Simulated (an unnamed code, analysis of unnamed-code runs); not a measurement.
# A hop of H in B (R-3m), charge +1, part 3 of 4

How high is the barrier when H changes place in B (R-3m)? The case: H_i hop between interstitial places, charge +1, in a cell of 96 host atoms with 1 H put in.

unnamed code; plane-wave PAW DFT, PBEsol; nudged elastic band between two relaxed defect structures at fixed charge in a uniform background; PAW set soft_1.

So far. Step 2 (Relaxation of the start point, charge +1): Among the atoms that came to bonding distance: B13–H97 1.27 Å (from 2.01); B53–H97 1.27 Å (from 1.94). Step 3 (Relaxation of the end point, charge +1): Among the atoms that came to bonding distance: B26–H97 1.27 Å (from 2.01); B54–H97 1.27 Å (from 1.94).

### 4. Nudged elastic band, charge +1

5 movable images are laid between the ends on a pair-potential path, which keeps atoms from colliding in the first guess. Each image feels the true force across the path and a spring force along it. The highest image is set to climb to the top of the path.

This step: plane-wave PAW DFT, PBEsol; nudged elastic band between two relaxed defect structures at fixed charge in a uniform background; PAW set soft_1.

qp1.neb/input.yaml

```yaml
crystal:
  lattice:
    - [4.87628785, 2.8153261, 8.33286617]
    - [-4.87628785, 2.8153261, 8.33286617]
    - [0.0, -5.63065221, 8.33286617]
  atoms:
    - { symbol: B, position: [0.00729541, 0.32552376, 0.00538274] }
    - { symbol: B, position: [0.0066962, 0.0022337, 0.32621492] }
    - { symbol: B, position: [0.32777291, 0.00426386, 0.00554127] }
    - { symbol: B, position: [0.17448774, 0.49638855, 0.49397034] }
    - { symbol: B, position: [0.4953617, 0.17307171, 0.49334005] }
    - { symbol: B, position: [0.4952285, 0.49432188, 0.17289708] }
    - { symbol: B, position: [0.11207196, 0.31499812, 0.10930526] }
    - { symbol: B, position: [0.11437604, 0.10426884, 0.31164569] }
    - { symbol: B, position: [0.31738754, 0.10839796, 0.11015326] }
    - { symbol: B, position: [0.18909099, 0.39441693, 0.38625913] }
    - { symbol: B, position: [0.39147388, 0.18354927, 0.3885417] }
    - { symbol: B, position: [0.39062152, 0.39010472, 0.18335492] }
    - { symbol: B, position: [0.00896332, 0.33418419, 0.50484694] }
    - { symbol: B, position: [0.00747008, 0.00580866, 0.82556963] }
    - { symbol: B, position: [0.32728654, 0.00523636, 0.50467707] }
    - { symbol: B, position: [0.17522107, 0.49367437, 0.99333401] }
    - { symbol: B, position: [0.49502412, 0.17281778, 0.99428657] }
    - { symbol: B, position: [0.49626572, 0.49286573, 0.67308145] }
    - { symbol: B, position: [0.11552534, 0.31513273, 0.61032434] }
    - { symbol: B, position: [0.11210141, 0.10949593, 0.81615913] }
    - { symbol: B, position: [0.31632579, 0.11047777, 0.60957128] }
    - { symbol: B, position: [0.18614368, 0.38878913, 0.88852532] }
    - { symbol: B, position: [0.38975368, 0.18375823, 0.88958608] }
    - { symbol: B, position: [0.39104162, 0.38817398, 0.68425077] }
    - { symbol: B, position: [0.00713122, 0.82589066, 0.00465566] }
    - { symbol: B, position: [0.005913, 0.51134913, 0.32399569] }
    - { symbol: B, position: [0.32765406, 0.50569044, 0.00475665] }
    - { symbol: B, position: [0.17670531, 0.98727702, 0.49476931] }
    - { symbol: B, position: [0.49606365, 0.6726505, 0.49364218] }
    - { symbol: B, position: [0.49600259, 0.99281604, 0.1730791] }
    - { symbol: B, position: [0.11175848, 0.81483797, 0.10968386] }
    - { symbol: B, position: [0.11040747, 0.61452313, 0.31423752] }
    - { symbol: B, position: [0.31751593, 0.61090079, 0.10859421] }
    - { symbol: B, position: [0.18644984, 0.88412995, 0.39023105] }
    - { symbol: B, position: [0.39105372, 0.68374088, 0.38894394] }
    - { symbol: B, position: [0.3921418, 0.88763139, 0.18320938] }
    - { symbol: B, position: [0.00519707, 0.82495973, 0.50762807] }
    - { symbol: B, position: [0.00679984, 0.50488371, 0.82638709] }
    - { symbol: B, position: [0.32784092, 0.50565004, 0.50556629] }
    - { symbol: B, position: [0.17492779, 0.99301748, 0.99425479] }
    - { symbol: B, position: [0.49636269, 0.67305859, 0.99272859] }
    - { symbol: B, position: [0.4947158, 0.99407463, 0.67310183] }
    - { symbol: B, position: [0.11083815, 0.81221247, 0.6120432] }
    - { symbol: B, position: [0.11156004, 0.60958277, 0.81506988] }
    - { symbol: B, position: [0.31786146, 0.60903795, 0.61026021] }
    - { symbol: B, position: [0.18627103, 0.8885277, 0.88890954] }
    - { symbol: B, position: [0.39165949, 0.6840278, 0.88780045] }
    - { symbol: B, position: [0.38949258, 0.88948973, 0.68433554] }
    - { symbol: B, position: [0.50647146, 0.32573062, 0.00570164] }
    - { symbol: B, position: [0.50741755, 0.00483416, 0.32549527] }
    - { symbol: B, position: [0.82765634, 0.0056686, 0.00444197] }
    - { symbol: B, position: [0.67514375, 0.4927338, 0.49331247] }
    - { symbol: B, position: [0.99576706, 0.16431664, 0.49185685] }
    - { symbol: B, position: [0.99601346, 0.49338136, 0.17339123] }
    - { symbol: B, position: [0.61120272, 0.31481709, 0.11090696] }
    - { symbol: B, position: [0.61221168, 0.10969936, 0.31458344] }
    - { symbol: B, position: [0.81641822, 0.11038111, 0.10966857] }
    - { symbol: B, position: [0.68457306, 0.38909603, 0.38860097] }
    - { symbol: B, position: [0.8903538, 0.18345189, 0.38523583] }
    - { symbol: B, position: [0.89102535, 0.38821079, 0.1843786] }
    - { symbol: B, position: [0.50648178, 0.32580522, 0.50503543] }
    - { symbol: B, position: [0.50650853, 0.00544035, 0.82565498] }
    - { symbol: B, position: [0.82696467, 0.00541669, 0.50514235] }
    - { symbol: B, position: [0.67506505, 0.49317596, 0.99414272] }
    - { symbol: B, position: [0.99562846, 0.17278226, 0.9942496] }
    - { symbol: B, position: [0.99559631, 0.49315126, 0.67372809] }
    - { symbol: B, position: [0.61160223, 0.31451041, 0.60963116] }
    - { symbol: B, position: [0.61028814, 0.1100221, 0.81597345] }
    - { symbol: B, position: [0.81308176, 0.11240251, 0.60961645] }
    - { symbol: B, position: [0.68478458, 0.38858015, 0.89035639] }
    - { symbol: B, position: [0.89109348, 0.18405747, 0.88908064] }
    - { symbol: B, position: [0.89116323, 0.38615165, 0.68760316] }
    - { symbol: B, position: [0.50795098, 0.82551557, 0.00435174] }
    - { symbol: B, position: [0.50648524, 0.50558963, 0.32575327] }
    - { symbol: B, position: [0.82760835, 0.50458448, 0.00592708] }
    - { symbol: B, position: [0.6743, 0.99367796, 0.4939451] }
    - { symbol: B, position: [0.9930339, 0.67362528, 0.49551463] }
    - { symbol: B, position: [0.99508288, 0.9929449, 0.17288547] }
    - { symbol: B, position: [0.6129276, 0.81451861, 0.10903426] }
    - { symbol: B, position: [0.611801, 0.61004036, 0.31450433] }
    - { symbol: B, position: [0.81634966, 0.60919084, 0.11115284] }
    - { symbol: B, position: [0.68563765, 0.88888449, 0.38925807] }
    - { symbol: B, position: [0.88856621, 0.68639168, 0.38991967] }
    - { symbol: B, position: [0.89046894, 0.88949913, 0.18284539] }
    - { symbol: B, position: [0.50675394, 0.82576158, 0.50529362] }
    - { symbol: B, position: [0.50739099, 0.50480528, 0.82570787] }
    - { symbol: B, position: [0.82738232, 0.50505833, 0.50462536] }
    - { symbol: B, position: [0.67502188, 0.99374748, 0.99332168] }
    - { symbol: B, position: [0.99547333, 0.67281306, 0.99391848] }
    - { symbol: B, position: [0.99613891, 0.99346292, 0.67335955] }
    - { symbol: B, position: [0.61044577, 0.81546923, 0.61053961] }
    - { symbol: B, position: [0.61254154, 0.60949946, 0.81459901] }
    - { symbol: B, position: [0.81540106, 0.60806049, 0.61179354] }
    - { symbol: B, position: [0.68603332, 0.88910533, 0.88818563] }
    - { symbol: B, position: [0.89025782, 0.68312893, 0.89018068] }
    - { symbol: B, position: [0.88896877, 0.89046197, 0.68530442] }
    - { symbol: H, position: [0.09041325, 0.24931256, 0.41002018] }
total_charge: 1
basis:
  ecutwfc: 420
  xc_grid: 2
hamiltonian:
  xc: pbesol
  pseudopotentials: { kind: paw, paw: { folder: soft_1 }, xc_functional: pbe }
kpoints:
  mp_grid: { grid: [1, 1, 1], shift: [0.25, 0.25, 0.25] }
scf:
  occupations: { method: fixed }
  max_iter: 120
output:
  forces: true
neb:
  images: 5
  f_tol: 0.04
  climbing: true
  initial_path: idpp
  max_iterations: 45
  order_check: false
  final_atoms:
    - { symbol: B, position: [0.00674139, 0.32584439, 0.00254261] }
    - { symbol: B, position: [0.00733454, 0.0049742, 0.32586171] }
[... 4 atom lines left out ...]
    - { symbol: B, position: [0.1144185, 0.31127052, 0.10455864] }
    - { symbol: B, position: [0.11213909, 0.10888522, 0.31533376] }
    - { symbol: B, position: [0.31737661, 0.10972467, 0.10880422] }
    - { symbol: B, position: [0.18908684, 0.38592809, 0.39469239] }
    - { symbol: B, position: [0.39063432, 0.18297672, 0.39043655] }
    - { symbol: B, position: [0.39147508, 0.38821095, 0.18391287] }
    - { symbol: B, position: [0.00592071, 0.32360697, 0.51168881] }
[... 2 atom lines left out ...]
    - { symbol: B, position: [0.17673556, 0.49444006, 0.98755673] }
[... 9 atom lines left out ...]
    - { symbol: B, position: [0.00892483, 0.50450589, 0.33456902] }
[... 26 atom lines left out ...]
    - { symbol: B, position: [0.99603718, 0.17306496, 0.49366492] }
    - { symbol: B, position: [0.99583759, 0.49143627, 0.16467723] }
[... 42 atom lines left out ...]
    - { symbol: H, position: [0.09058784, 0.40982569, 0.24960031] }
```

Started as:

```sh
$ dft run input.yaml --threads 4 --pin off --max-ram 8478MiB --backend cpu --events-out ev --progress --plain --runs-dir out
```

Numbers of over 12 decimals in the logs are rounded to 6 here.

What it wrote:

```text
[...]
Warning: neb: disabling space-group detection — the band's intermediate images generally break the endpoint symmetry, so the full k-mesh is solved, and no spatial operation symmetrises the density, except that a semilocal band can use its path's symmetry [...]
[...]
parallel-image band execution: 4 concurrent image workers
NEB image 0
Crystal: 97 atoms, lattice volume = 686.379 Å³
Basis set: ecut = 420 eV, 13449 PW (Γ), exchange–correlation on 144×144×144 points (8 copies of the dense FFT grid, shifted against one another)
Bands: 241, of which v1, the nominal top of the filled ones, is band 144 counted from 1 (143 counted from 0)
Symmetry: 1 space group operations
k-points: 1
[...]
SCF iter   1: F=—  HF=-14714.572172 eV  |F-HF|=—  |Δ(HF+E_count)|=         —  Δρ=9.54e-2  dr2=9.62e1  ethr=3.10e-3  ⟨swp⟩=4.0  Hψ=990  notcnv=0  defer=93
[...]
SCF iter  10: F=-14679.452119 eV  HF=-14679.452120 eV  |F-HF|=4.32e-8  |Δ(HF+E_count)|=   4.91e-8  Δρ=1.27e-6  dr2=5.03e-8  ethr=3.47e-11  ⟨swp⟩=4.0  Hψ=665  notcnv=0
SCF 1 converged in 10 iterations: F = -14679.452119 eV  dr2 = 5.03e-8
[...]
NSCF: frozen V_eff on 1 k-points
NEB image 6
SCF iter   1: F=—  HF=-14714.572627 eV  |F-HF|=—  |Δ(HF+E_count)|=         —  Δρ=9.54e-2  dr2=9.62e1  ethr=3.10e-3  ⟨swp⟩=4.0  Hψ=990  notcnv=0  defer=93
[...]
SCF iter  10: F=-14679.452185 eV  HF=-14679.452185 eV  |F-HF|=4.36e-8  |Δ(HF+E_count)|=   4.79e-8  Δρ=1.27e-6  dr2=5.08e-8  ethr=3.47e-11  ⟨swp⟩=4.0  Hψ=666  notcnv=0
SCF 2 converged in 10 iterations: F = -14679.452185 eV  dr2 = 5.08e-8
[...]
NEB end point (image 0): max|allowed force component| = 1.032e-2 eV/Å (the criterion of neb.relax_end_points is 1.000e-2)
NEB end point (image 6): max|allowed force component| = 2.048e-3 eV/Å (the criterion of neb.relax_end_points is 1.000e-2)
NEB image 1
SCF iter   1: F=—  HF=-14714.315745 eV  |F-HF|=—  |Δ(HF+E_count)|=         —  Δρ=9.53e-2  dr2=9.67e1  ethr=3.10e-3  ⟨swp⟩=4.0  Hψ=990  notcnv=0  defer=93
[...]
SCF iter  10: F=-14679.065973 eV  HF=-14679.065973 eV  |F-HF|=3.87e-8  |Δ(HF+E_count)|=   5.06e-8  Δρ=1.25e-6  dr2=4.62e-8  ethr=3.47e-11  ⟨swp⟩=4.0  Hψ=664  notcnv=0
SCF 3 converged in 10 iterations: F = -14679.065973 eV  dr2 = 4.62e-8
NEB image 2
SCF iter   1: F=—  HF=-14713.978479 eV  |F-HF|=—  |Δ(HF+E_count)|=         —  Δρ=9.54e-2  dr2=9.73e1  ethr=3.10e-3  ⟨swp⟩=4.0  Hψ=990  notcnv=0  defer=94
[...]
SCF iter  10: F=-14678.591126 eV  HF=-14678.591126 eV  |F-HF|=4.55e-8  |Δ(HF+E_count)|=   4.95e-8  Δρ=1.41e-6  dr2=5.48e-8  ethr=3.47e-11  ⟨swp⟩=4.0  Hψ=663  notcnv=0
SCF 4 converged in 10 iterations: F = -14678.591126 eV  dr2 = 5.48e-8
NEB image 3
SCF iter   1: F=—  HF=-14713.855538 eV  |F-HF|=—  |Δ(HF+E_count)|=         —  Δρ=9.54e-2  dr2=9.75e1  ethr=3.10e-3  ⟨swp⟩=4.0  Hψ=990  notcnv=0  defer=94
[...]
SCF iter  10: F=-14678.414916 eV  HF=-14678.414916 eV  |F-HF|=4.37e-8  |Δ(HF+E_count)|=   6.06e-8  Δρ=1.37e-6  dr2=5.29e-8  ethr=3.47e-11  ⟨swp⟩=4.0  Hψ=637  notcnv=0
SCF 5 converged in 10 iterations: F = -14678.414916 eV  dr2 = 5.29e-8
NEB image 4
SCF iter   1: F=—  HF=-14713.978783 eV  |F-HF|=—  |Δ(HF+E_count)|=         —  Δρ=9.54e-2  dr2=9.73e1  ethr=3.10e-3  ⟨swp⟩=4.0  Hψ=990  notcnv=0  defer=94
[...]
SCF iter  10: F=-14678.591206 eV  HF=-14678.591206 eV  |F-HF|=4.49e-8  |Δ(HF+E_count)|=   4.93e-8  Δρ=1.41e-6  dr2=5.44e-8  ethr=3.47e-11  ⟨swp⟩=4.0  Hψ=666  notcnv=0
SCF 6 converged in 10 iterations: F = -14678.591206 eV  dr2 = 5.44e-8
NEB image 5
SCF iter   1: F=—  HF=-14714.315960 eV  |F-HF|=—  |Δ(HF+E_count)|=         —  Δρ=9.53e-2  dr2=9.67e1  ethr=3.10e-3  ⟨swp⟩=4.0  Hψ=989  notcnv=0  defer=94
[...]
SCF iter  10: F=-14679.065800 eV  HF=-14679.065800 eV  |F-HF|=3.90e-8  |Δ(HF+E_count)|=   5.07e-8  Δρ=1.26e-6  dr2=4.65e-8  ethr=3.47e-11  ⟨swp⟩=4.0  Hψ=666  notcnv=0
SCF 7 converged in 10 iterations: F = -14679.065800 eV  dr2 = 4.65e-8
NEB iter   1: max|band force component| = 2.007e0 eV/Å  barrier→ = 1.0372 eV  barrier← = 1.0373 eV  Δτ_max = 0.2000 Å  (70 SCF iters)
[... from here on, the SCF cycles and remarks between the steps are left out ...]
NEB iter   2: max|band force component| = 1.029e0 eV/Å  barrier→ = 0.6124 eV  barrier← = 0.6124 eV  Δτ_max = 0.2000 Å  (35 SCF iters)
NEB iter   3: max|band force component| = 7.151e-1 eV/Å  barrier→ = 0.4464 eV  barrier← = 0.4465 eV  Δτ_max = 0.2000 Å  (35 SCF iters)
NEB iter   4: max|band force component| = 6.284e-1 eV/Å  barrier→ = 0.3556 eV  barrier← = 0.3557 eV  Δτ_max = 0.2000 Å  (33 SCF iters)
NEB iter   5: max|band force component| = 7.794e-1 eV/Å  barrier→ = 0.2650 eV  barrier← = 0.2650 eV  Δτ_max = 0.1012 Å  (35 SCF iters)
NEB iter   6: max|band force component| = 2.801e-1 eV/Å  barrier→ = 0.2430 eV  barrier← = 0.2431 eV  CI = image 3  Δτ_max = 0.0521 Å  (30 SCF iters)
NEB iter   7: max|band force component| = 1.016e-1 eV/Å  barrier→ = 0.2386 eV  barrier← = 0.2386 eV  CI = image 3  Δτ_max = 0.0073 Å  (28 SCF iters)
NEB iter   8: max|band force component| = 2.135e-2 eV/Å  barrier→ = 0.2383 eV  barrier← = 0.2384 eV  CI = image 3  Δτ_max = 0.0000 Å  (22 SCF iters)
SCF converged after 4 iterations
Free energy (F): -14679.213770 eV
[...]
Internal energy: -14679.213770 eV  (E = F + TS)
E sigma→0 (E₀):  -14679.213770 eV
Fermi energy:    9.169779 eV
[...]
--- Forces (eV/Å), atoms counted from 1 ---
  atom   1  B      0.00054057     0.00025052    -0.00022380
  atom   2  B      0.00051268     0.00036911    -0.00011807
  [... 4 atoms left out ...]
  atom   7  B     -0.00055798     0.00055522     0.00032407
  atom   8  B      0.00030408    -0.00063760     0.00026179
  [... 1 atom left out ...]
  atom  10  B      0.00012287     0.00030945     0.00277514
  atom  11  B      0.00037090     0.00176384     0.00104339
  atom  12  B      0.00175690    -0.00033812     0.00108945
  atom  13  B     -0.00209737    -0.00182023    -0.00075283
  [... 12 atoms left out ...]
  atom  26  B     -0.00265577     0.00034122    -0.00143069
  [... 26 atoms left out ...]
  atom  53  B      0.00607174    -0.00680756    -0.00572890
  atom  54  B     -0.00286611     0.00828997    -0.00476788
  [... 42 atoms left out ...]
  atom  97  H     -0.00090720    -0.00053012     0.00594142
  max |Σ_I F_I| component: 1.71e-4 eV/Å
--- Band table (eV) ---
[...]
this run last wrote the band of iteration 8 to <dir>
--- NEB band (7 images, 8 band iterations, 288 SCF iterations) ---
  forward barrier  = 0.238349 eV
  backward barrier = 0.238415 eV
  climbing image's point = of an order that was not read
  energies are F+E_penalty+E_count in eV, relative to image 0
  image     s (Å)  Δ vs image 0  max|band force component| (eV/Å)
      0    0.0000      0.000000                                 —
      1    0.3953      0.015517                          8.476e-3
      2    0.7905      0.044641                          2.135e-2
  *   3    1.1858      0.238349                          8.300e-3
      4    1.5816      0.044516                          1.541e-2
      5    1.9773      0.015435                          9.738e-3
      6    2.3730     -0.000066                                 —
  climbing-image geometry (image 3):
  cell:  # Å, volume = 686.3785 Å³
    - [4.87628785, 2.8153261, 8.33286617]
    - [-4.87628785, 2.8153261, 8.33286617]
    - [0.0, -5.63065221, 8.33286617]
  atoms:
    - { symbol: B, position: [0.008343, 0.325209, 0.003573] }
    - { symbol: B, position: [0.008342, 0.003216, 0.325566] }
    - { symbol: B, position: [0.328727, 0.004405, 0.004762] }
    - { symbol: B, position: [0.175707, 0.493686, 0.494045] }
    - { symbol: B, position: [0.496511, 0.172701, 0.493602] }
    - { symbol: B, position: [0.496510, 0.493247, 0.173056] }
    - { symbol: B, position: [0.114315, 0.312313, 0.107304] }
    - { symbol: B, position: [0.114315, 0.106946, 0.312671] }
    - { symbol: B, position: [0.318474, 0.108746, 0.109104] }
    - { symbol: B, position: [0.190120, 0.389116, 0.389476] }
    - { symbol: B, position: [0.392175, 0.183238, 0.388904] }
    - { symbol: B, position: [0.392173, 0.388548, 0.183596] }
    - { symbol: B, position: [0.007301, 0.327134, 0.507346] }
    - { symbol: B, position: [0.007661, 0.005059, 0.825581] }
    - { symbol: B, position: [0.328465, 0.005280, 0.504668] }
    - { symbol: B, position: [0.176293, 0.492011, 0.993987] }
    - { symbol: B, position: [0.496494, 0.172520, 0.993462] }
    - { symbol: B, position: [0.497252, 0.492741, 0.672898] }
    - { symbol: B, position: [0.114593, 0.312832, 0.610933] }
    - { symbol: B, position: [0.112678, 0.109133, 0.815183] }
    - { symbol: B, position: [0.318152, 0.109237, 0.609778] }
    - { symbol: B, position: [0.187438, 0.388623, 0.887235] }
    - { symbol: B, position: [0.391879, 0.183114, 0.888563] }
    - { symbol: B, position: [0.391838, 0.388371, 0.684008] }
[...]
- { symbol: B, position: [0.995779, 0.671962, 0.995558] }
    - { symbol: B, position: [0.995778, 0.995203, 0.672319] }
    - { symbol: B, position: [0.612008, 0.814951, 0.610037] }
    - { symbol: B, position: [0.612008, 0.609680, 0.815307] }
    - { symbol: B, position: [0.816329, 0.610578, 0.610941] }
    - { symbol: B, position: [0.686891, 0.888339, 0.888695] }
    - { symbol: B, position: [0.891198, 0.683458, 0.889993] }
    - { symbol: B, position: [0.891197, 0.889639, 0.683815] }
    - { symbol: H, position: [0.007158, 0.351876, 0.352245] }
```

Wall time 6 min (4 threads of Arm Neoverse V2, shared host); peak memory 4 GiB.

The column dr2 measures how far the density is from self-consistency, as an energy; F and HF (Harris–Foulkes) agree once it is small.

The path, image by image:

```csv
image,path (Å),energy (eV),"H97: x, y, z (Å)"
0,0.000,0.0000,"-0.775, -1.352, 6.248"
1,0.395,0.0155,"-1.107, -1.272, 6.058"
2,0.791,0.0446,"-1.465, -1.284, 5.910"
3,1.186,0.2383,"-1.681, -0.973, 5.927"
4,1.582,0.0445,"-1.842, -0.629, 5.910"
5,1.977,0.0154,"-1.652, -0.325, 6.058"
6,2.373,-0.0001,"-1.557, 0.003, 6.250"
```

Numbers from this step:

```
free energy      : -14679.2138 eV
barrier forward  : 0.2383 eV
barrier backward : 0.2384 eV
end less start   : -6.56e-5 eV
hop length       : 1.565 Å
```

Track of the atom that was set to move:

```csv
image,x (Å),y (Å),z (Å),nearest neighbour,distance (Å)
0,-0.775,-1.352,6.248,B,1.265
1,-1.107,-1.272,6.058,B,1.258
2,-1.465,-1.284,5.91,B,1.293
3,-1.681,-0.973,5.927,B,1.444
4,-1.842,-0.629,5.91,B,1.293
5,-1.652,-0.325,6.058,B,1.258
6,-1.557,0.003,6.25,B,1.265
```

The band met its tolerance of 0.04 eV/Å after 8 iterations, with image 3 on top (the start counts as 0). H97, which moves farthest between the ends, has 2 B at 1.27 Å nearest at the start and 4 B at 1.44 to 1.61 Å at the top.

[end of part 3 of 4]

[Logs are printed without paths, hosts, clocks, repeated set-up lines and the standing remarks that a program may print on its own settings, such as how far it seeks lower states.]

[Hosts, paths, dates, database ids (printed as entryN), source tags and the programs' standing remarks are cut or masked in the printed files.]
